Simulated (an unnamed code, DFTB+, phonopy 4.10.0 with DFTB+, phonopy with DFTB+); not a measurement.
## TlSe (Pm-3m): cheap methods against DFT phonons

What does a cheap method lose on the vibrations of TlSe (Pm-3m)?

Main program and level: unnamed code; DFT LDA, scalar-relativistic, plane waves, PAW (first level).

Most raw output is cut from this account.

## 1. Set-up

It takes space group Pm-3m (No. 221, cubic). Conventional cell: a = 3.753 Å, b = 3.753 Å, c = 3.753 Å, α = 90.00°, β = 90.00°, γ = 90.00°. Nearest to Tl lie 8 Se at 3.25 Å. Nearest to Se lie 8 Tl at 3.25 Å. Farther neighbours and most contacts between anions are not listed.

As a file:

```cif
data_structure
_symmetry_space_group_name_H-M 'Pm-3m'
_symmetry_Int_Tables_number 221
_cell_length_a 3.7527
_cell_length_b 3.7527
_cell_length_c 3.7527
_cell_angle_alpha 90.000
_cell_angle_beta 90.000
_cell_angle_gamma 90.000
_cell_volume 52.85
loop_
_atom_site_label
_atom_site_type_symbol
_atom_site_symmetry_multiplicity
_atom_site_Wyckoff_symbol
_atom_site_fract_x
_atom_site_fract_y
_atom_site_fract_z
_atom_site_occupancy
Tl1 Tl 1 b 0.50000 0.50000 0.50000 1
Se1 Se 1 a 0.00000 0.00000 0.00000 1
```

## 2. A first look

A cheap run with smearing and empty bands tells whether the crystal has a gap, which sets the smearing width and the k meshes later on.

Input file input.yaml:

```yaml
crystal:
  lattice:
    - [3.752654, 0.0, 0.0]
    - [0.0, 3.752654, 0.0]
    - [0.0, 0.0, 3.752654]
  atoms:
    - { symbol: Tl, position: [0.5, 0.5, 0.5] }
    - { symbol: Se, position: [0.0, 0.0, 0.0] }
kpoints:
  mp_grid: { grid: [6, 6, 6] }
hamiltonian:
  xc: lda
scf:
  occupations: { method: gaussian, width: 0.1 }
output:
  forces: true
  stress: true
  eigenvalues: true
```

The run is started by

```console
$ dft run input.yaml --threads 2 --pin off --max-ram 5120MiB --backend cpu --events-out ev --progress --plain --runs-dir out
```

Elapsed: 0.29 s, on 2 threads of AMD EPYC 9R45, shared host; peak memory 0.33 GiB; 0.48 s of CPU time.

Numbers from this step:

| Quantity | Value |
| --- | --- |
| pressure | -4.647 GPa |
| volume per atom | 26.42 Å³ |
| gap on the k-mesh | 0 eV |

No gap opens on this mesh, so smearing is kept; the start stands at -4.6 GPa.

## 3. Relaxation

Harmonic phonons need atoms free of forces, and the cell at zero pressure is wanted, so the reference level first brings cell and atoms to rest.

input.yaml, the sections that differ from step 2:

```yaml
kpoints:
  mp_grid: { grid: [10, 10, 10] }
relax:
  adjacent_minimum: "off"
  f_tol: 0.005
  max_steps: 80
  cell: { stress_tol: 0.05 }
# crystal, hamiltonian, scf, output: as in step 2
```

Run time: 2.4 s. Hardware: 2 threads; peak memory 0.43 GiB.

The steps of the relaxation:

| step | energy less that of the first step (eV) | largest force component (eV/Å) | pressure (GPa) | volume (Å³) |
| --- | --- | --- | --- | --- |
| 1 | 0.0000 | 0.0000 | -4.69 | 52.85 |
| 2 | -0.0940 | 0.0000 | -0.04 | 47.28 |
| 3* | -0.0929 | 0.0000 | -0.05 | 47.28 |
| 4 | -0.0929 | 0.0000 | 0.01 | 47.22 |
| 5* | -0.0929 | 0.0000 | 0.01 | 47.22 |

Relaxation steps marked * repeat the geometry before them on a plane-wave basis chosen anew for their cell, so energy and pressure can jump there.

The run keeps the 48 symmetry operations that it works with, so distortions that break them were not tested.

| conventional cell, symmetrised | before | after | change |
| --- | --- | --- | --- |
| a (Å) | 3.753 | 3.615 | -3.7 % |
| b (Å) | 3.753 | 3.615 | -3.7 % |
| c (Å) | 3.753 | 3.615 | -3.7 % |
| volume (Å³/atom) | 26.42 | 23.61 | -10.6 % |

The relaxed structure:

```
Tl Se
1.0
     3.61455    0.00000    0.00000
     0.00000    3.61455    0.00000
     0.00000    0.00000    3.61455
Tl Se
1 1
Direct
  0.50000 0.50000 0.50000
  0.00000 0.00000 0.00000
```

Numbers from this step:

```yaml
pressure: 0.01470 GPa
volume_per_atom: 23.61 Å³
```

## 4. Relaxation

The search is taken up again from its last cell.

input.yaml, as its differences from that of step 3:

```diff
@@ -2,5 +2,5 @@
   lattice:
-    - [3.752654, 0.0, 0.0]
-    - [0.0, 3.752654, 0.0]
-    - [0.0, 0.0, 3.752654]
+    - [3.614548224, 0.0, 0.0]
+    - [0.0, 3.614548224, 0.0]
+    - [0.0, 0.0, 3.614548224]
   atoms:
```

It took 1.1 s on 2 threads; peak memory 0.42 GiB.

Little changed from the start: no atom moved by 0.005 Å and no cell edge by 0.1 %.

## 5. Tight relaxation

Linear response wants forces and stress near zero, so the relaxation is tightened. Mesh or smearing change with it, which can move the cell a little.

input.yaml, the sections that differ from step 4:

```yaml
kpoints:
  mp_grid: { grid: [12, 12, 12] }
scf:
  occupations: { method: methfessel_paxton, width: 0.15 }
relax:
  adjacent_minimum: "off"
  f_tol: 0.001
  max_steps: 60
  cell: { stress_tol: 0.01 }
# crystal, hamiltonian, output: as in step 4
```

Wall time 2.5 s (2 threads); peak memory 0.45 GiB.

Relaxation path:

| step | energy less that of the first step (eV) | largest force component (eV/Å) | pressure (GPa) | volume (Å³) |
| --- | --- | --- | --- | --- |
| 1 | 0.0000 | 0.0000 | -0.21 | 47.22 |
| 2 | -0.0002 | 0.0000 | 0.06 | 47.00 |
| 3 | -0.0002 | 0.0000 | 0.00 | 47.05 |
| 4* | -0.0001 | 0.0000 | 0.00 | 47.05 |

Relaxation steps marked * repeat the geometry before them on a plane-wave basis chosen anew for their cell, so energy and pressure can jump there.

Forces are held to the 48 operations that the run works with; a distortion that breaks them can't arise in this run.

| conventional cell, symmetrised | before | after | change |
| --- | --- | --- | --- |
| a (Å) | 3.615 | 3.610 | -0.1 % |
| b (Å) | 3.615 | 3.610 | -0.1 % |
| c (Å) | 3.615 | 3.610 | -0.1 % |
| volume (Å³/atom) | 23.61 | 23.52 | -0.4 % |

Final coordinates:

```xyz
2
Lattice="3.6100 0.0000 0.0000 0.0000 3.6100 0.0000 0.0000 0.0000 3.6100" Properties=species:S:1:pos:R:3 pbc="T T T"
Tl    1.8050    1.8050    1.8050
Se    0.0000    0.0000    0.0000
```

Numbers from this step:

```
pressure        : -2.39e-4 GPa
volume per atom : 23.52 Å³
```

The pressure is down to 2.4e-4 GPa, small enough for phonons.

## 6. Linear response in the unnamed code

Linear response needs no supercell and no finite shift, so it serves as the reference.

Input file input.yaml:

```yaml
crystal:
  lattice:
    - [3.6100350867, 0.0, 0.0]
    - [0.0, 3.6100350867, 0.0]
    - [0.0, 0.0, 3.6100350867]
  atoms:
    - { symbol: Tl, position: [0.5, 0.5, 0.5] }
    - { symbol: Se, position: [0.0, 0.0, 0.0] }
kpoints:
  mp_grid: { grid: [12, 12, 12] }
hamiltonian:
  xc: lda
scf:
  occupations: { method: methfessel_paxton, width: 0.15 }
output:
  eigenvalues: true
phonons:
  method: dfpt
  qmesh: [3, 3, 3]
  temperatures: { t_max: 1000, t_step: 50 }
  qpath:
    path:
      - [[0.0, 0.0, 0.0], [0.0, 0.5, 0.0], [0.5, 0.5, 0.0], [0.0, 0.0, 0.0], [0.5, 0.5, 0.5], [0.0, 0.5, 0.0]]
      - [[0.5, 0.5, 0.5], [0.5, 0.5, 0.0]]
    npoints: 12
```

It took 95 s on 2 threads; peak memory 2.2 GiB.

Numbers from this step:

| Quantity | Value |
| --- | --- |
| sum-rule residual before enforcement | 2.35e-5 eV/Å² |
| lowest frequency on the path | -102.2 cm⁻¹ |
| share of modes beyond 3i cm⁻¹ on the dense interpolated mesh | 0.1185 |
| highest optical zone-centre mode (no LO-TO term) | 50.99 cm⁻¹ |
| lowest optical zone-centre mode | 50.99 cm⁻¹ |
| lowest mode on the q mesh (acoustic ones at the zone centre apart) | -78.83 cm⁻¹ |

Frequencies (cm⁻¹) at each irreducible wavevector; negative means imaginary. Frequencies by wavevector:

| q (fractions) | star | mode 1 | mode 2 | mode 3 | mode 4 | mode 5 | mode 6 |
| --- | --- | --- | --- | --- | --- | --- | --- |
| 0 0 0 | 1 | 0 | 0 | 0 | 50.99 | 50.99 | 50.99 |
| 0 0 0.3333 | 6 | -19.59 | -19.59 | 30.83 | 30.83 | 68.31 | 85.97 |
| 0 0.3333 0.3333 | 12 | -78.83 | 25.7 | 45.96 | 55.95 | 90.64 | 105.1 |
| 0.3333 0.3333 0.3333 | 8 | 53.09 | 55.08 | 55.08 | 90.11 | 91.67 | 91.67 |

No LO-TO term; unit eigenvectors of the mass-weighted matrix. Modes at Γ, with each element's share of the kinetic energy:

| mode | frequency (cm⁻¹) | symmetry | Tl % | Se % |
| --- | --- | --- | --- | --- |
| 1 | 0.0 | T1u | 72 | 28 |
| 2 | 0.0 | T1u | 72 | 28 |
| 3 | 0.0 | T1u | 72 | 28 |
| 4 | 51.0 | T1u | 28 | 72 |
| 5 | 51.0 | T1u | 28 | 72 |
| 6 | 51.0 | T1u | 28 | 72 |

Displacements in mode 4 (51.0 cm⁻¹), the largest set to 1:
```
Tl1  0.00  0.00 -0.39
Se2  0.00  0.00  1.00
```

The lowest mode on the 3×3×3 mesh, acoustic ones at Γ apart, is imaginary, 79i cm⁻¹.

## 7. Forces on displaced supercells, DFTB+ GFN1-xTB

Moving one atom of a 3×3×3 supercell by 0.02 Å and reading all forces gives a row of force constants; symmetry keeps the number of cells small. Extended tight binding keeps a minimal basis and fitted matrix elements, to save cost against DFT; its parameters were fitted to molecules.

This step: GFN1-xTB tight binding, periodic (DFTB+ 25.1).

Input file forces.py:

```python
import os
import numpy as np
from ase.io import read, write
from ase.units import Rydberg
from ase.calculators.dftb import Dftb
from glob import glob

def calculator(label):
    return Dftb(label=label, directory=label, kpts={'size': (4, 4, 4), 'gamma': True}, Hamiltonian_='xTB', Hamiltonian_Method='GFN1-xTB', Hamiltonian_SCCTolerance=1e-8, Hamiltonian_MaxSCCIterations=200, Hamiltonian_Filling='Fermi { Temperature [K] = 1160 }', Hamiltonian_Mixer='Broyden { MixingParameter = 0.1 }')

forces = []
for name in sorted(glob('POSCAR-*')):
    atoms = read(name, format='vasp')
    atoms.calc = calculator(name.replace('POSCAR', 'disp'))
    forces.append(atoms.get_forces())
    print(name, 'energy', round(atoms.get_potential_energy(), 6), 'eV  largest force', round(float(abs(forces[-1]).max()), 5), 'eV/A', flush=True)
np.save('forces.npy', np.array(forces))
```

Input file POSCAR:

```
Tl Se
 1.0000000000000000
     3.6100350867247548   -0.0000000000000000   -0.0000000000000000
    -0.0000000000000000    3.6100350867247548    0.0000000000000000
    -0.0000000000000000    0.0000000000000000    3.6100350867247548
 Tl  Se 
   1   1
Direct
  0.5000000000000000  0.5000000000000000  0.5000000000000000
  0.0000000000000000 -0.0000000000000000  0.0000000000000000
```

Input file displace.py:

```python
import phonopy
from phonopy.interface.calculator import read_crystal_structure, write_supercells_with_displacements
cell, info = read_crystal_structure('POSCAR', interface_mode='vasp')
ph = phonopy.Phonopy(cell, supercell_matrix=[3, 3, 3], primitive_matrix='P')
ph.generate_displacements(distance=0.02)
write_supercells_with_displacements('vasp', ph.supercell, ph.supercells_with_displacements)
ph.save('phonopy_disp.yaml')
print(len(ph.supercells_with_displacements), 'displaced supercells of', len(ph.supercell), 'atoms')
```

The run is started by

```console
$ python displace.py
$ OMP_NUM_THREADS=2 python forces.py
```

The largest force components lie between 0.042 and 0.071 eV/Å.

## 8. From forces to phonons, DFTB+ GFN1-xTB

Forces over shifts give the constants, symmetry fills in the rest, and the drift of the forces is removed so that the acoustic modes vanish at Γ. Only wavevectors that fit the supercell are exact.

Input file phonons.py:

```python
import numpy as np
import phonopy

ph = phonopy.load('phonopy_disp.yaml', produce_fc=False, is_nac=False)
f = np.load('forces.npy')
ph.forces = f - f.mean(axis=1, keepdims=True)
ph.produce_force_constants()
ph.symmetrize_force_constants()
ph.run_mesh([3, 3, 3], is_gamma_center=True)
m = ph.get_mesh_dict()
for q, w, x in zip(m['qpoints'], m['weights'], m['frequencies']):
    print('q', np.round(q, 4), 'weight', w, 'THz', np.round(x, 3))
ph.run_mesh([15, 15, 15], is_gamma_center=True)
ph.run_thermal_properties(temperatures=[100, 300], cutoff_frequency=0.05)
for t, F, S, C in zip(*ph.thermal_properties.thermal_properties):
    print(f'T {t:.0f} K  F {F:.3f} kJ/mol  S {S:.3f} J/K/mol  Cv {C:.3f} J/K/mol')
```

The run is started by

```console
$ python phonons.py
```

Numbers from this step:

```yaml
share_of_modes_beyond_3i_cm_minus1_on_the_dense_interpolated_mesh: 0.0059
lowest_frequency_on_the_path: -49.62 cm⁻¹
highest_optical_zone_centre_mode_no_lo_to_term: 86.86 cm⁻¹
lowest_optical_zone_centre_mode: 86.86 cm⁻¹
lowest_mode_on_the_q_mesh_acoustic_ones_at_the_zone_centre_apart: 23.09 cm⁻¹
```

No LO-TO term; unit eigenvectors of the mass-weighted matrix. Modes at Γ, with each element's share of the kinetic energy:

| mode | frequency (cm⁻¹) | symmetry | Tl % | Se % |
| --- | --- | --- | --- | --- |
| 1 | 0.0 | T1u | 72 | 28 |
| 2 | 0.0 | T1u | 72 | 28 |
| 3 | 0.0 | T1u | 72 | 28 |
| 4 | 86.9 | T1u | 28 | 72 |
| 5 | 86.9 | T1u | 28 | 72 |
| 6 | 86.9 | T1u | 28 | 72 |

Frequencies (cm⁻¹) at each irreducible wavevector; negative means imaginary. Frequencies by wavevector:

| q (fractions) | star | mode 1 | mode 2 | mode 3 | mode 4 | mode 5 | mode 6 |
| --- | --- | --- | --- | --- | --- | --- | --- |
| 0 0 0 | 1 | 0 | 0 | 0 | 86.86 | 86.86 | 86.86 |
| 0.3333 0 0 | 6 | 24.5 | 24.5 | 75.7 | 87.77 | 87.77 | 106.9 |
| 0.3333 0.3333 0 | 12 | 23.09 | 44.1 | 47.64 | 57.25 | 118.4 | 137.8 |
| 0.3333 0.3333 0.3333 | 8 | 43.05 | 43.05 | 48.54 | 126.7 | 142.8 | 142.8 |

Phonopy, no LO-TO term. The phonon branches at the labelled points (cm⁻¹):

| point | branch 1 | branch 2 | branch 3 | branch 4 | branch 5 | branch 6 |
| --- | --- | --- | --- | --- | --- | --- |
| Γ | 0 | 0 | 0 | 87 | 87 | 87 |
| halfway | 16 | 16 | 63 | 88 | 88 | 100 |
| X | 34 | 34 | 86 | 86 | 86 | 114 |
| halfway | 32 | 39 | 50 | 64 | 123 | 132 |
| M | -50 | 30 | 47 | 47 | 146 | 146 |
| halfway | 21 | 40 | 63 | 73 | 93 | 126 |
| Γ | 0 | 0 | 0 | 87 | 87 | 87 |
| halfway | 38 | 38 | 50 | 93 | 125 | 125 |
| R | 48 | 48 | 48 | 167 | 167 | 167 |
| halfway | 38 | 42 | 50 | 114 | 123 | 145 |
| X | 34 | 34 | 86 | 86 | 86 | 114 |
| jump to R | 48 | 48 | 48 | 167 | 167 | 167 |
| halfway | 40 | 48 | 48 | 113 | 156 | 156 |
| M | -50 | 30 | 47 | 47 | 146 | 146 |

The phonon density of states has structure finer than the step of the table below, so its rows give means over 5 cm⁻¹, whole bins alone (the curve runs from -57.4 to 180 cm⁻¹). Peaks (cm⁻¹: height): Se 48.8: 0.0153, 92.2: 0.0317, 120.7: 0.0396, 141.6: 0.041; Tl 33.9: 0.0948, 47.3: 0.0953.

Phonopy on the run's constants, 15x15x15 mesh, Gaussian sigma 2.0 cm-1. Phonon density of states against wavenumber; means over each step; values in 1/cm⁻¹/cell:

| wavenumber (cm⁻¹) | Se | Tl |
| --- | --- | --- |
| -50 | 3.3e-4 | 0 |
| -45 | 3.8e-4 | 0 |
| -40 | 7.5e-4 | 0 |
| -35 | 0.00104 | 1.0e-6 |
| -30 | 0.00122 | 1.1e-5 |
| -25 | 5.0e-4 | 9.5e-6 |
| -20 | 0.00132 | 4.4e-5 |
| -15 | 0.00140 | 4.6e-5 |
| -10 | 2.7e-5 | 0 |
| -5 | 6.5e-6 | 2.2e-5 |
| 0 | 1.8e-4 | 4.8e-4 |
| 5 | 0.00113 | 0.00168 |
| 10 | 0.00181 | 0.00266 |
| 15 | 0.00309 | 0.00766 |
| 20 | 0.00433 | 0.0166 |
| 25 | 0.00547 | 0.0286 |
| 30 | 0.00666 | 0.0679 |
| 35 | 0.00530 | 0.0910 |
| 40 | 0.00660 | 0.0811 |
| 45 | 0.0115 | 0.0879 |
| 50 | 0.0138 | 0.0640 |
| 55 | 0.00945 | 0.0254 |
| 60 | 0.00951 | 0.0231 |
| 65 | 0.00954 | 0.0188 |
| 70 | 0.0123 | 0.0130 |
| 75 | 0.0199 | 0.0115 |
| 80 | 0.0222 | 0.00885 |
| 85 | 0.0292 | 0.00844 |
| 90 | 0.0290 | 0.00654 |
| 95 | 0.0278 | 0.00531 |
| 100 | 0.0266 | 0.00472 |
| 105 | 0.0196 | 0.00286 |
| 110 | 0.0245 | 0.00265 |
| 115 | 0.0285 | 0.00269 |
| 120 | 0.0373 | 0.00276 |
| 125 | 0.0334 | 0.00260 |
| 130 | 0.0303 | 0.00221 |
| 135 | 0.0373 | 0.00267 |
| 140 | 0.0398 | 0.00244 |
| 145 | 0.0339 | 0.00201 |
| 150 | 0.0224 | 9.9e-4 |
| 155 | 0.0164 | 4.0e-4 |
| 160 | 0.00951 | 1.4e-4 |
| 165 | 0.00415 | 2.9e-5 |
| 170 | 3.5e-4 | 1.0e-6 |
| 175 | 5.0e-7 | 0 |

The thermal lines of the log leave the imaginary modes out and are not taken as results.

The top of the spectrum, reached at another wavevector, goes from 117 cm⁻¹ in the first level to 167 cm⁻¹ in the same cell, which was relaxed with LDA and not with GFN1-xTB. The imaginary modes of the first level are gone. Between the solved points the interpolation dips to 50i cm⁻¹, which a larger supercell would have to confirm.

## 9. Side by side: unnamed-code LDA and DFTB+ GFN1-xTB

Modes are matched by rank at each shared wavevector, so modes of unlike symmetry can be paired where their order differs.

Numbers from this step:

| Item | Value |
| --- | --- |
| root-mean-square difference | 39.79 cm⁻¹ |
| largest difference | 101.9 cm⁻¹ |
| root-mean-square difference on the path | 37.6 cm⁻¹ |
| largest difference on the path | 117.1 cm⁻¹ |

The 12 of 21 modes that differ most. Frequencies side by side:

| q (reciprocal lattice) | mode | unnamed-code LDA (cm⁻¹) | DFTB+ GFN1-xTB (cm⁻¹) |
| --- | --- | --- | --- |
| 0 0 0 | 4 | 50.99 | 86.86 |
| 0 0 0 | 5 | 50.99 | 86.86 |
| 0 0 0 | 6 | 50.99 | 86.86 |
| 0 0 0.3333 | 1 | -19.59 | 24.5 |
| 0 0 0.3333 | 2 | -19.59 | 24.5 |
| 0 0 0.3333 | 3 | 30.83 | 75.7 |
| 0 0 0.3333 | 4 | 30.83 | 87.77 |
| 0 0.3333 0.3333 | 1 | -78.83 | 23.09 |
| 0 0.3333 0.3333 | 6 | 105.1 | 137.8 |
| 0.3333 0.3333 0.3333 | 4 | 90.11 | 126.7 |
| 0.3333 0.3333 0.3333 | 5 | 91.67 | 142.8 |
| 0.3333 0.3333 0.3333 | 6 | 91.67 | 142.8 |

Lines: unnamed-code LDA. The phonon branches at the labelled points (cm⁻¹):

| point | branch 1 | branch 2 | branch 3 | branch 4 | branch 5 | branch 6 |
| --- | --- | --- | --- | --- | --- | --- |
| Γ | 0 | 0 | 0 | 51 | 51 | 51 |
| halfway | 8 | 8 | 34 | 34 | 57 | 75 |
| X | -33 | -33 | 31 | 31 | 78 | 96 |
| halfway | -76 | 26 | 43 | 56 | 87 | 107 |
| M | -102 | 19 | 54 | 54 | 117 | 117 |
| halfway | -52 | 28 | 38 | 51 | 69 | 91 |
| Γ | 0 | 0 | 0 | 51 | 51 | 51 |
| halfway | 39 | 44 | 44 | 68 | 77 | 77 |
| R | 66 | 66 | 66 | 114 | 114 | 114 |
| halfway | 41 | 48 | 52 | 56 | 78 | 111 |
| X | -33 | -33 | 31 | 31 | 78 | 96 |
| R | 66 | 66 | 66 | 114 | 114 | 114 |
| halfway | 35 | 49 | 61 | 61 | 115 | 115 |
| M | -102 | 19 | 54 | 54 | 117 | 117 |

The same for DFTB+ GFN1-xTB:

| point | branch 1 | branch 2 | branch 3 | branch 4 | branch 5 | branch 6 |
| --- | --- | --- | --- | --- | --- | --- |
| Γ | 0 | 0 | 0 | 87 | 87 | 87 |
| X | 34 | 34 | 86 | 86 | 86 | 114 |
| M | -50 | 30 | 47 | 47 | 146 | 146 |
| Γ | 0 | 0 | 0 | 87 | 87 | 87 |
| R | 48 | 48 | 48 | 167 | 167 | 167 |
| X | 34 | 34 | 86 | 86 | 86 | 114 |
| R | 48 | 48 | 48 | 167 | 167 | 167 |
| M | -50 | 30 | 47 | 47 | 146 | 146 |

Differences on the mesh leave out the acoustic modes at Γ and count each listed wavevector once.

The largest difference on the solved modes is 101.9 cm⁻¹, 87 % of the first level's highest frequency, between 79i and 23 cm⁻¹ as paired by rank.

## 10. The level's own cell, DFTB+ GFN1-xTB

A level has its own equilibrium cell, which is sought here; levels that aren't relaxed below take the first one's cell. 

Input file relax.py:

```python
import os
import numpy as np
from ase.io import read, write
from ase.units import Rydberg
from ase.calculators.dftb import Dftb
from ase.constraints import FixSymmetry
from ase.optimize import BFGS
from ase.filters import FrechetCellFilter

def calculator(label):
    return Dftb(label=label, directory=label, kpts={'size': (12, 12, 12), 'gamma': True}, Hamiltonian_='xTB', Hamiltonian_Method='GFN1-xTB', Hamiltonian_SCCTolerance=1e-8, Hamiltonian_MaxSCCIterations=200, Hamiltonian_Filling='Fermi { Temperature [K] = 1160 }', Hamiltonian_Mixer='Broyden { MixingParameter = 0.1 }')

atoms = read('POSCAR')
atoms.set_constraint(FixSymmetry(atoms))
atoms.calc = calculator('relax')
opt = BFGS(FrechetCellFilter(atoms), trajectory='relax.traj')
if not opt.run(fmax=0.002, steps=60):
    raise RuntimeError('relaxation not converged')
print('cell', atoms.cell.cellpar().round(4), 'volume per atom', round(atoms.get_volume() / len(atoms), 4))
atoms.set_constraint()
if not os.environ.get('OMPI_COMM_WORLD_RANK', '0').strip('0'):
    write('POSCAR_relaxed', atoms, format='vasp', direct=True, parallel=False)
```

POSCAR is that of step 7.

The run is started by

```console
$ OMP_NUM_THREADS=2 python relax.py
```

Relaxation path:

| step | energy less that of the first step (eV) | volume (Å³) |
| --- | --- | --- |
| 1 | 0.0000 | 47.05 |
| 2 | -0.0137 | 47.68 |
| 3 | -0.0345 | 50.20 |
| 4 | -0.0343 | 50.28 |

| conventional cell, symmetrised | before | after | change |
| --- | --- | --- | --- |
| a (Å) | 3.610 | 3.691 | +2.2 % |
| b (Å) | 3.610 | 3.691 | +2.2 % |
| c (Å) | 3.610 | 3.691 | +2.2 % |
| volume (Å³/atom) | 23.52 | 25.14 | +6.9 % |

The relaxed structure:

```cif
data_structure
_symmetry_space_group_name_H-M 'P 1'
_symmetry_Int_Tables_number 1
_cell_length_a 3.6908
_cell_length_b 3.6908
_cell_length_c 3.6908
_cell_angle_alpha 90.000
_cell_angle_beta 90.000
_cell_angle_gamma 90.000
_cell_volume 50.28
loop_
_atom_site_label
_atom_site_type_symbol
_atom_site_fract_x
_atom_site_fract_y
_atom_site_fract_z
_atom_site_occupancy
Tl1 Tl 0.50000 0.50000 0.50000 1
Se2 Se 0.00000 0.00000 0.00000 1
```

Worked out from the results:

| Item | Value |
| --- | --- |
| volume per atom | 25.14 Å³ |

Its volume is 6.9 % above that of the first level.

(Continued in part 2 of 2.)

[Host names and launcher messages were left out of these logs when they were recorded.]

[Logs are printed without paths, hosts, clocks, repeated set-up lines and the standing remarks that a program may print on its own settings, such as how far it seeks lower states.]

[Hosts, paths, dates, database ids (printed as entryN), source tags and the programs' standing remarks are cut or masked in the printed files.]
